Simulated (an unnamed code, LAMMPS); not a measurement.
## Glassy 46SiO2-16Al2O3-16BaO-16Li2O-5Sc2O3 (mol %) (121 atoms): a short ab initio trajectory

How do the atoms of glassy 46SiO2-16Al2O3-16BaO-16Li2O-5Sc2O3 (mol %) (121 atoms) move, and what local order do they keep?

Calculated with the unnamed code; Kohn-Sham DFT, PBE, PAW (set soft_2), plane waves.

**1. Set-up**

The cell holds 121 atoms: 17 Si, 12 Al, 6 Ba, 12 Li, 4 Sc and 70 O. Cell: a = 11.674 Å, b = 11.674 Å, c = 11.674 Å, α = 90.0°, β = 90.0°, γ = 90.0°. 121 atoms (17 Si, 12 Al, 6 Ba, 12 Li, 4 Sc, 70 O) placed at random at 3.16 g/cm³, melted at 4000 K for 10 ps at fixed volume with the Morse and Coulomb pair potential with partial charges (Pedone, Malavasi, Menziani, Cormack and Segre, J. Phys. Chem. B 110, 11780 (2006)). Quenched from 4000 K to 300 K at 10 K/ps and fixed volume, held 10 ps at zero pressure, then minimised at fixed cell.

What the set-up can't give: The quench rate of 10 K/ps is orders of magnitude faster than experiment, which tends to freeze in extra defects. The network of bonds at the start is that of the classical potential that made the cell, and needn't be the one that DFT or experiment would give. Only the Γ point is sampled, in a cell whose shortest periodic width is 12 Å. No spin–orbit coupling is included, so levels derived from the heavy atoms are approximate.

**2. The classical run that made the cell**

A classical potential supplies the starting structure, since it reaches far longer times than DFT.

This step: classical MD, Morse and Coulomb pair potential with partial charges (Pedone, Malavasi, Menziani, Cormack and Segre, J. Phys. Chem. B 110, 11780 (2006)) (LAMMPS 22 Jul 2025 - Update 4).

Input file in.lmp:

```
# melt-quench of Si17Al12Ba6Li12Sc4O70
units metal
atom_style charge
boundary p p p
region box block 0 11.6490 0 11.6490 0 11.6490
create_box 6 box
mass 1 28.0850   # Si
mass 2 26.9815   # Al
mass 3 137.3270   # Ba
mass 4 6.9400   # Li
mass 5 44.9559   # Sc
mass 6 15.9990   # O
create_atoms 1 random 17 200049 NULL overlap 1.5 maxtry 2000
create_atoms 2 random 12 200056 NULL overlap 1.5 maxtry 2000
create_atoms 3 random 6 200063 NULL overlap 1.5 maxtry 2000
create_atoms 4 random 12 200070 NULL overlap 1.5 maxtry 2000
create_atoms 5 random 4 200077 NULL overlap 1.5 maxtry 2000
create_atoms 6 random 70 200084 NULL overlap 1.5 maxtry 2000
pair_style hybrid/overlay pedone 5.5 coul/long 8.0
pair_coeff * * coul/long
pair_coeff 1 6 pedone 0.340554 2.006700 2.100000 1   # Si-O
pair_coeff 2 6 pedone 0.361581 1.900442 2.164818 0.9   # Al-O
pair_coeff 3 6 pedone 0.065011 1.547596 3.393410 5   # Ba-O
pair_coeff 4 6 pedone 0.001114 3.429506 2.681360 1   # Li-O
pair_coeff 5 6 pedone 0.000333 3.144445 3.200000 2.6   # Sc-O
pair_coeff 6 6 pedone 0.042395 1.379316 3.618701 22   # O-O
set type 1 charge 2.4
set type 2 charge 1.8
set type 3 charge 1.2
set type 4 charge 0.6
set type 5 charge 1.8
set type 6 charge -1.2
kspace_style pppm 1.0e-4
neigh_modify delay 0 every 1 check yes
# [... 22 lines left out ...]
thermo 1666
fix md all npt temp 300 300 0.2 iso 0 0 2
run 5000 post no
unfix md
thermo 100
min_style cg
minimize 0 1e-3 2000 20000
write_dump all custom glass.dump id type xs ys zs modify sort id
```

Command:

```
> lmp -in in.lmp -log none -nocite
```

Numbers of over 12 decimals in the logs are rounded to 6 here.

Output:

```text
LAMMPS (22 Jul 2025 - Update 4)
Created orthogonal box = (0 0 0) to (11.649 11.649 11.649)
Created 17 atoms
Created 12 atoms
Created 6 atoms
Created 12 atoms
Created 4 atoms
Created 70 atoms
PPPM initialization ...
  G vector (1/distance) = 0.37613258
  grid = 12 12 12
  estimated relative force accuracy = 7.0068951e-05
   Step          Time           Temp          PotEng         Press         Density
         0   0              0             -1.1753463      807404.58      3.1600395
        93   0.186          0             -12.971447     -13666.643      3.1600395
Minimization stats:
  Stopping criterion = energy tolerance
  Energy initial, next-to-last, final =
      -1.1753462799436  -12.9701671851121  -12.9714468132582
  Force two-norm initial, final = 338.66629 2.5563718
  Iterations, force evaluations = 93 122
   Step          Time           Temp          PotEng         Press         Density
[... 12 lines left out ...]
[... 1 line left out ...]
   Step          Time           Temp          PotEng         Press         Density
[... 12 lines left out ...]
   Step          Time           Temp          PotEng         Press         Density
[... 3 lines left out ...]
    194922   389.844        292.20828     -13.050987      2554.5274      3.1598507
    196000   392            277.67886     -13.046914      1961.3489      3.1395735
   Step          Time           Temp          PotEng         Press         Density
    196000   392            277.67886     -13.046913      1961.5804      3.1395735
    196018   392.036        277.67886     -13.088426     -1055.6144      3.1395735
Minimization stats:
  Stopping criterion = linesearch alpha is zero
  Energy initial, next-to-last, final =
     -13.0469132027345  -13.0884257509467  -13.0884257509467
  Force two-norm initial, final = 12.620121 0.36012151
  Iterations, force evaluations = 18 67
```

**3. Dynamics at 300 K**

Without a thermostat the total energy must stay constant, which tests forces and time step. The time step is 1.0 fs.

Input file input.yaml:

```yaml
crystal:
  lattice:
    - [11.67426, 0.0, 0.0]
    - [0.0, 11.67426, 0.0]
    - [0.0, 0.0, 11.67426]
  atoms:
    - { symbol: Si, position: [0.53636, 0.64259, 0.8626] }
    - { symbol: Si, position: [0.99322, 0.10316, 0.63574] }
    - { symbol: Si, position: [0.46528, 0.45154, 0.69246] }
    - { symbol: Si, position: [0.66628, 0.64263, 0.42167] }
    - { symbol: Si, position: [0.00871, 0.73153, 0.59876] }
    - { symbol: Si, position: [0.33064, 0.98952, 0.31268] }
    - { symbol: Si, position: [0.4834, 0.47714, 0.06905] }
    - { symbol: Si, position: [0.24933, 0.59567, 0.11026] }
    - { symbol: Si, position: [0.79613, 0.355, 0.93245] }
    - { symbol: Si, position: [0.98911, 0.56208, 0.06238] }
    - { symbol: Si, position: [0.59824, 0.84888, 0.5715] }
    - { symbol: Si, position: [0.02721, 0.25657, 0.86204] }
    - { symbol: Si, position: [0.5182, 0.45955, 0.33079] }
    - { symbol: Si, position: [0.6395, 0.84685, 0.09423] }
    - { symbol: Si, position: [0.02955, 0.06322, 0.06448] }
    - { symbol: Si, position: [0.90262, 0.90139, 0.41018] }
    - { symbol: Si, position: [0.71511, 0.26373, 0.35074] }
    - { symbol: Al, position: [0.47834, 0.21026, 0.99474] }
    - { symbol: Al, position: [0.26776, 0.04811, 0.96663] }
    - { symbol: Al, position: [0.7292, 0.06648, 0.54905] }
    - { symbol: Al, position: [0.42251, 0.84701, 0.7575] }
    - { symbol: Al, position: [0.53077, 0.09238, 0.74351] }
    - { symbol: Al, position: [0.68147, 0.86985, 0.82584] }
    - { symbol: Al, position: [0.17283, 0.94941, 0.76536] }
    - { symbol: Al, position: [0.56941, 0.06197, 0.22341] }
    - { symbol: Al, position: [0.37332, 0.83712, 0.07066] }
    - { symbol: Al, position: [0.95263, 0.39536, 0.27048] }
    - { symbol: Al, position: [0.82987, 0.71065, 0.21966] }
    - { symbol: Al, position: [0.8762, 0.51633, 0.50611] }
    - { symbol: Ba, position: [0.20285, 0.63925, 0.81276] }
    - { symbol: Ba, position: [0.23302, 0.29686, 0.15822] }
    - { symbol: Ba, position: [0.80619, 0.57853, 0.7642] }
    [... 83 atom lines left out ...]
    - { symbol: O, position: [0.22592, 0.60087, 0.24087] }
    - { symbol: O, position: [0.99302, 0.11707, 0.18559] }
    - { symbol: O, position: [0.4037, 0.14261, 0.69329] }
    - { symbol: O, position: [0.59581, 0.9797, 0.53374] }
    - { symbol: O, position: [0.2924, 0.88434, 0.7144] }
    - { symbol: O, position: [0.01757, 0.16301, 0.96739] }
kpoints:
  mp_grid: { grid: [1, 1, 1] }
hamiltonian:
  xc: pbe
scf:
  occupations: { method: fixed }
output:
  forces: true
md:
  timestep: 1.0
  n_steps: 139
  ensemble: nve
  temperature: 300
  initial_velocities: maxwell_boltzmann
  seed: 3914
```

Command:

```
> dft run input.yaml --threads 4 --pin off --max-ram 8192MiB --backend cpu --events-out ev --progress --plain --runs-dir out
```

Output:

```text
Warning: md: disabling space-group detection — thermal motion breaks the input geometry's symmetry, so no spatial operation reduces the k-mesh or symmetrises the density; time reversal is kept, so that k and −k are solved as one point where they differ and the mesh holds both, and exact exchange and, on two spinor components, a DFT+U term hold to it where the run has them: [...]
Engine: dft, aarch64-unknown-linux-gnu
Pseudopotentials: kind: paw
Pseudopotential: Si, paw, valence charge 4, recommended cutoff 420 eV (normal), Si.paw
Pseudopotential: Al, paw, valence charge 3, recommended cutoff 420 eV (normal), Al.paw
Pseudopotential: Ba, paw, valence charge 10, recommended cutoff 420 eV (normal), Ba.paw
Pseudopotential: Li, paw, valence charge 3, recommended cutoff 420 eV (normal), Li.paw
Pseudopotential: Sc, paw, valence charge 11, recommended cutoff 420 eV (normal), Sc.paw
Pseudopotential: O, paw, valence charge 6, recommended cutoff 420 eV (normal), O.paw
[... 5 lines on functional and potentials left out ...]
Crystal: 121 atoms, lattice volume = 1591.066 Å³
Basis set: ecut = 420 eV, 31103 PW (Γ), exchange–correlation on 160×160×160 points (8 copies of the dense FFT grid, shifted against one another)
Bands: 453, of which v1, the nominal top of the filled ones, is band 332 counted from 1 (331 counted from 0)
Symmetry: 1 space group operations
k-points: 1
[... 13 lines on functional and potentials left out ...]
Initial density: superposition of atomic densities (neutral atoms: chi_scale 0, normalization atom), corrected by the library's trained network
Initial wavefunctions: pseudopotential atomic-orbital guess
Functional: x = pbe(κ = 0.804, μ = 0.219515), c = pbe(β = 0.066725)
SCF iter   1: F=—  HF=-103834.734363 eV  |F-HF|=—  |Δ(HF+E_count)|=         —  Δρ=2.08e-3  dr2=9.33e-2  ethr=1.77e-3  ⟨swp⟩=6.0  Hψ=1545  notcnv=0  defer=117
preconditioner: auto → Resta (q_TF=auto, 2.359 Å⁻¹)  ε∞=3.4  [insulator: Δε(μ)=3.603 eV  Ē_g=14.555 eV  n_scr=364 (ndim 8)  ℏωp=22.7 eV  f_vac=0.095  ε∞_Penn≈3.4]
SCF iter   2: F=—  HF=-103834.728775 eV  |F-HF|=—  |Δ(HF+E_count)|=   5.59e-3  Δρ=1.11e-3  dr2=2.34e-2  ethr=1.41e-5  ⟨swp⟩=4.0  Hψ=701  notcnv=0  defer=119
SCF iter   3: F=—  HF=-103834.732308 eV  |F-HF|=—  |Δ(HF+E_count)|=   3.53e-3  Δρ=5.20e-4  dr2=6.74e-3  ethr=3.52e-6  ⟨swp⟩=4.0  Hψ=637  notcnv=0  defer=101
automatic band count: iteration 3 solves 435 bands in place of 453: the levels show a gap, and the empty bands left out lie too high to hold charge; the band table lists the bands solved (type scf.n_extra_bands for more)
SCF iter   4: F=—  HF=-103834.732502 eV  |F-HF|=—  |Δ(HF+E_count)|=   1.93e-4  Δρ=1.72e-4  dr2=6.41e-4  ethr=1.01e-6  ⟨swp⟩=3.0  Hψ=579  notcnv=0  defer=101
SCF iter   5: F=—  HF=-103834.732650 eV  |F-HF|=—  |Δ(HF+E_count)|=   1.49e-4  Δρ=1.29e-4  dr2=2.63e-4  ethr=9.65e-8  ⟨swp⟩=2.0  Hψ=669  notcnv=0  defer=101
SCF iter   6: F=—  HF=-103834.732672 eV  |F-HF|=—  |Δ(HF+E_count)|=   2.12e-5  Δρ=3.76e-5  dr2=2.68e-5  ethr=3.96e-8  ⟨swp⟩=2.0  Hψ=648  notcnv=0  defer=101
SCF iter   7: F=—  HF=-103834.732493 eV  |F-HF|=—  |Δ(HF+E_count)|=   1.78e-4  Δρ=1.92e-5  dr2=6.53e-6  ethr=4.04e-9  ⟨swp⟩=2.0  Hψ=767  notcnv=0  defer=101
SCF iter   8: F=—  HF=-103834.732496 eV  |F-HF|=—  |Δ(HF+E_count)|=   3.09e-6  Δρ=9.45e-6  dr2=1.63e-6  ethr=9.83e-10  ⟨swp⟩=2.0  Hψ=597  notcnv=0  defer=101
SCF iter   9: F=—  HF=-103834.732497 eV  |F-HF|=—  |Δ(HF+E_count)|=   1.03e-6  Δρ=3.07e-6  dr2=1.89e-7  ethr=2.46e-10  ⟨swp⟩=2.0  Hψ=597  notcnv=0  defer=101
SCF iter  10: F=-103834.732498 eV  HF=-103834.732498 eV  |F-HF|=1.30e-9  |Δ(HF+E_count)|=   1.55e-7  Δρ=1.88e-6  dr2=5.45e-8  ethr=1.51e-11  ⟨swp⟩=4.0  Hψ=1330  notcnv=0
SCF 1 converged in 10 iterations: F = -103834.732498 eV  dr2 = 5.45e-8
  greatest PAW one-centre occupation: 1.000 electrons in one spin orbital (limit 2), on the Li atom at site 38 (counted from 0), in its partial waves of l = 0
md step     0: t =     0.00 fs  T =   300.0 K  F+E_penalty+E_count = -103834.73249761 eV  E_kin = 4.653360 eV  conserved = -103830.07913765 eV  (10 SCF iters)
[... from here on, the SCF cycles and remarks between the steps are left out ...]
md step     1: t =     1.00 fs  T =   308.4 K  F+E_penalty+E_count = -103834.86300709 eV  E_kin = 4.783059 eV  conserved = -103830.07994859 eV  (8 SCF iters)
md step     2: t =     2.00 fs  T =   319.4 K  F+E_penalty+E_count = -103835.03508319 eV  E_kin = 4.954095 eV  conserved = -103830.08098835 eV  (8 SCF iters)
md step     3: t =     3.00 fs  T =   332.0 K  F+E_penalty+E_count = -103835.23196498 eV  E_kin = 5.149821 eV  conserved = -103830.08214427 eV  (9 SCF iters)
md step     4: t =     4.00 fs  T =   345.0 K  F+E_penalty+E_count = -103835.43499349 eV  E_kin = 5.351707 eV  conserved = -103830.08328658 eV  (9 SCF iters)
md step     5: t =     5.00 fs  T =   357.2 K  F+E_penalty+E_count = -103835.62566097 eV  E_kin = 5.541372 eV  conserved = -103830.08428899 eV  (4 SCF iters)
md step     6: t =     6.00 fs  T =   367.6 K  F+E_penalty+E_count = -103835.78757763 eV  E_kin = 5.702524 eV  conserved = -103830.08505321 eV  (3 SCF iters)
md step     7: t =     7.00 fs  T =   375.4 K  F+E_penalty+E_count = -103835.90803789 eV  E_kin = 5.822515 eV  conserved = -103830.08552336 eV  (3 SCF iters)
md step     8: t =     8.00 fs  T =   379.9 K  F+E_penalty+E_count = -103835.97894536 eV  E_kin = 5.893258 eV  conserved = -103830.08568705 eV  (4 SCF iters)
md step     9: t =     9.00 fs  T =   381.1 K  F+E_penalty+E_count = -103835.99701608 eV  E_kin = 5.911441 eV  conserved = -103830.08557504 eV  (3 SCF iters)
md step    10: t =    10.00 fs  T =   379.0 K  F+E_penalty+E_count = -103835.96335238 eV  E_kin = 5.878110 eV  conserved = -103830.08524195 eV  (9 SCF iters)
md step    11: t =    11.00 fs  T =   373.8 K  F+E_penalty+E_count = -103835.88262014 eV  E_kin = 5.797871 eV  conserved = -103830.08474895 eV  (4 SCF iters)
md step    12: t =    12.00 fs  T =   366.1 K  F+E_penalty+E_count = -103835.76208909 eV  E_kin = 5.677935 eV  conserved = -103830.08415431 eV  (4 SCF iters)
md step    13: t =    13.00 fs  T =   356.3 K  F+E_penalty+E_count = -103835.61074503 eV  E_kin = 5.527243 eV  conserved = -103830.08350243 eV  (4 SCF iters)
md step    14: t =    14.00 fs  T =   345.3 K  F+E_penalty+E_count = -103835.43857551 eV  E_kin = 5.355747 eV  conserved = -103830.08282823 eV  (3 SCF iters)
md step    15: t =    15.00 fs  T =   333.6 K  F+E_penalty+E_count = -103835.25601980 eV  E_kin = 5.173862 eV  conserved = -103830.08215747 eV  (3 SCF iters)
md step    16: t =    16.00 fs  T =   321.8 K  F+E_penalty+E_count = -103835.07349853 eV  E_kin = 4.991984 eV  conserved = -103830.08151437 eV  (3 SCF iters)
md step    17: t =    17.00 fs  T =   310.7 K  F+E_penalty+E_count = -103834.90092061 eV  E_kin = 4.819986 eV  conserved = -103830.08093463 eV  (3 SCF iters)
md step    18: t =    18.00 fs  T =   300.9 K  F+E_penalty+E_count = -103834.74710416 eV  E_kin = 4.666637 eV  conserved = -103830.08046694 eV  (3 SCF iters)
md step    19: t =    19.00 fs  T =   292.6 K  F+E_penalty+E_count = -103834.61911500 eV  E_kin = 4.538959 eV  conserved = -103830.08015621 eV  (3 SCF iters)
md step    20: t =    20.00 fs  T =   286.3 K  F+E_penalty+E_count = -103834.52160381 eV  E_kin = 4.441573 eV  conserved = -103830.08003097 eV  (8 SCF iters)
md step    21: t =    21.00 fs  T =   282.1 K  F+E_penalty+E_count = -103834.45628230 eV  E_kin = 4.376177 eV  conserved = -103830.08010542 eV  (4 SCF iters)
md step    22: t =    22.00 fs  T =   279.9 K  F+E_penalty+E_count = -103834.42169436 eV  E_kin = 4.341322 eV  conserved = -103830.08037224 eV  (4 SCF iters)
md step    23: t =    23.00 fs  T =   279.3 K  F+E_penalty+E_count = -103834.41339647 eV  E_kin = 4.332602 eV  conserved = -103830.08079412 eV  (4 SCF iters)
[...]
md step   132: t =   132.00 fs  T =   327.0 K  F+E_penalty+E_count = -103835.15435016 eV  E_kin = 5.071479 eV  conserved = -103830.08287068 eV  (4 SCF iters)
md step   133: t =   133.00 fs  T =   330.4 K  F+E_penalty+E_count = -103835.20844655 eV  E_kin = 5.125349 eV  conserved = -103830.08309791 eV  (4 SCF iters)
md step   134: t =   134.00 fs  T =   333.3 K  F+E_penalty+E_count = -103835.25316598 eV  E_kin = 5.169898 eV  conserved = -103830.08326769 eV  (3 SCF iters)
md step   135: t =   135.00 fs  T =   335.4 K  F+E_penalty+E_count = -103835.28581754 eV  E_kin = 5.202433 eV  conserved = -103830.08338458 eV  (4 SCF iters)
md step   136: t =   136.00 fs  T =   336.6 K  F+E_penalty+E_count = -103835.30457490 eV  E_kin = 5.221124 eV  conserved = -103830.08345055 eV  (3 SCF iters)
md step   137: t =   137.00 fs  T =   336.8 K  F+E_penalty+E_count = -103835.30840936 eV  E_kin = 5.224941 eV  conserved = -103830.08346807 eV  (3 SCF iters)
md step   138: t =   138.00 fs  T =   336.1 K  F+E_penalty+E_count = -103835.29711616 eV  E_kin = 5.213684 eV  conserved = -103830.08343201 eV  (3 SCF iters)
md step   139: t =   139.00 fs  T =   334.5 K  F+E_penalty+E_count = -103835.27141043 eV  E_kin = 5.188076 eV  conserved = -103830.08333405 eV  (9 SCF iters)
SCF converged after 9 iterations
Free energy (F): -103835.271410 eV
Harris-Foulkes:  -103835.271410 eV  (|F-HF|=1.23e-8)
Internal energy: -103835.271410 eV  (E = F + TS)
E sigma→0 (E₀):  -103835.271410 eV
Fermi energy:    4.437970 eV
--- Per-component energies (eV) ---
  E_band       = -3479.523877
  E_kinetic    = 15863.012872
  E_local      = -41719.344849  (includes V_loc(G=0)·N_el)
  E_nonlocal   = 4149.038161
  E_hartree    = 15516.376925
  E_xc         = -8222.482059
  E_vxc        = -9343.980161  (∫ρ·V_xc dr)
  E_paw        = -60861.259974  (= ΣΔE_a)
  E_vpaw       = -3461.180554  (= ΣTr[D̂ρ^β])
  E_aug_tail   = 0.176256  (compensation charges beyond the density's cutoff)
  E_ewald      = -28560.788744
  E_smearing   = -0.000000  (= −TS)
  E_closure    = 0.000000  (closes the sum)
  Σ components = -103835.271410   (vs F -103835.271410, Δ=0.00e0)
--- Forces (eV/Å), atoms counted from 1 ---
  atom   1  Si     0.40608607    -2.26134468    -0.69422181
  atom   2  Si    -0.09214194     2.08366235    -0.14217549
  atom   3  Si     0.49776880     0.86316309     0.60314386
  atom   4  Si     2.65166673    -1.42616432     0.33836425
  atom   5  Si     0.15661712    -0.30522507     0.52474519
  atom   6  Si     1.15836985     1.71788180     0.34720627
  atom   7  Si    -0.86518203    -0.27755905     0.28173643
  atom   8  Si     0.12855659    -1.78850066    -1.50500169
  atom   9  Si    -0.87116465    -1.42030231     0.24264653
  atom  10  Si    -0.03352043     0.20378222    -0.84980653
  atom  11  Si    -1.08562773     1.19458311     3.28345387
  atom  12  Si    -1.96504376    -2.69106671     0.15308474
  atom  13  Si     0.82126436    -0.03910945     0.71364299
  atom  14  Si    -1.32054691     1.64917160    -0.37019458
[...]
atom 120  O      1.13928041    -0.87822228    -0.63470376
  atom 121  O      0.28557172    -0.37766270     1.26326339
  max |Σ_I F_I| component: 4.45e-5 eV/Å
--- MD trajectory: 139 steps, t = 0.0 → 139.0 fs ---
  final state: T = 334.5 K   F+E_penalty+E_count = -103835.27141043 eV   E_kin = 5.188076 eV
  conserved energy: peak-to-peak 6.549e-3 eV (5.413e-5 eV/atom) over 139.0 fs
```

Run time: 27 min. Hardware: 4 threads of Arm Neoverse V2, shared host; peak memory 2.4 GiB.

The program notes that it switched symmetry off.

The trajectory, sampled:

| time (fs) | T (K) | potential (meV/atom) | conserved (meV/atom) |
| --- | --- | --- | --- |
| 0.0 | 300 | 0.0 | 0.00 |
| 9.0 | 381 | -10.5 | -0.05 |
| 19.0 | 293 | 0.9 | -0.01 |
| 28.0 | 285 | 1.9 | -0.03 |
| 37.0 | 294 | 0.7 | -0.01 |
| 46.0 | 354 | -7.0 | -0.04 |
| 56.0 | 316 | -2.1 | -0.01 |
| 65.0 | 338 | -4.9 | -0.04 |
| 74.0 | 315 | -1.9 | -0.02 |
| 83.0 | 318 | -2.3 | -0.02 |
| 93.0 | 319 | -2.5 | -0.02 |
| 102.0 | 338 | -4.8 | -0.03 |
| 111.0 | 334 | -4.4 | -0.02 |
| 120.0 | 326 | -3.4 | -0.03 |
| 130.0 | 319 | -2.5 | -0.03 |
| 139.0 | 334 | -4.5 | -0.03 |

Mean square displacement from the first frame to the last: Si 0.044 Å², Al 0.044 Å², Ba 0.074 Å², Li 0.37 Å², Sc 0.052 Å², O 0.068 Å².

(Continued in part 2 of 2.)

[Logs are printed without paths, hosts, clocks, repeated set-up lines and the standing remarks that a program may print on its own settings, such as how far it seeks lower states.]

[Hosts, paths, dates, database ids (printed as entryN), source tags and the programs' standing remarks are cut or masked in the printed files.]
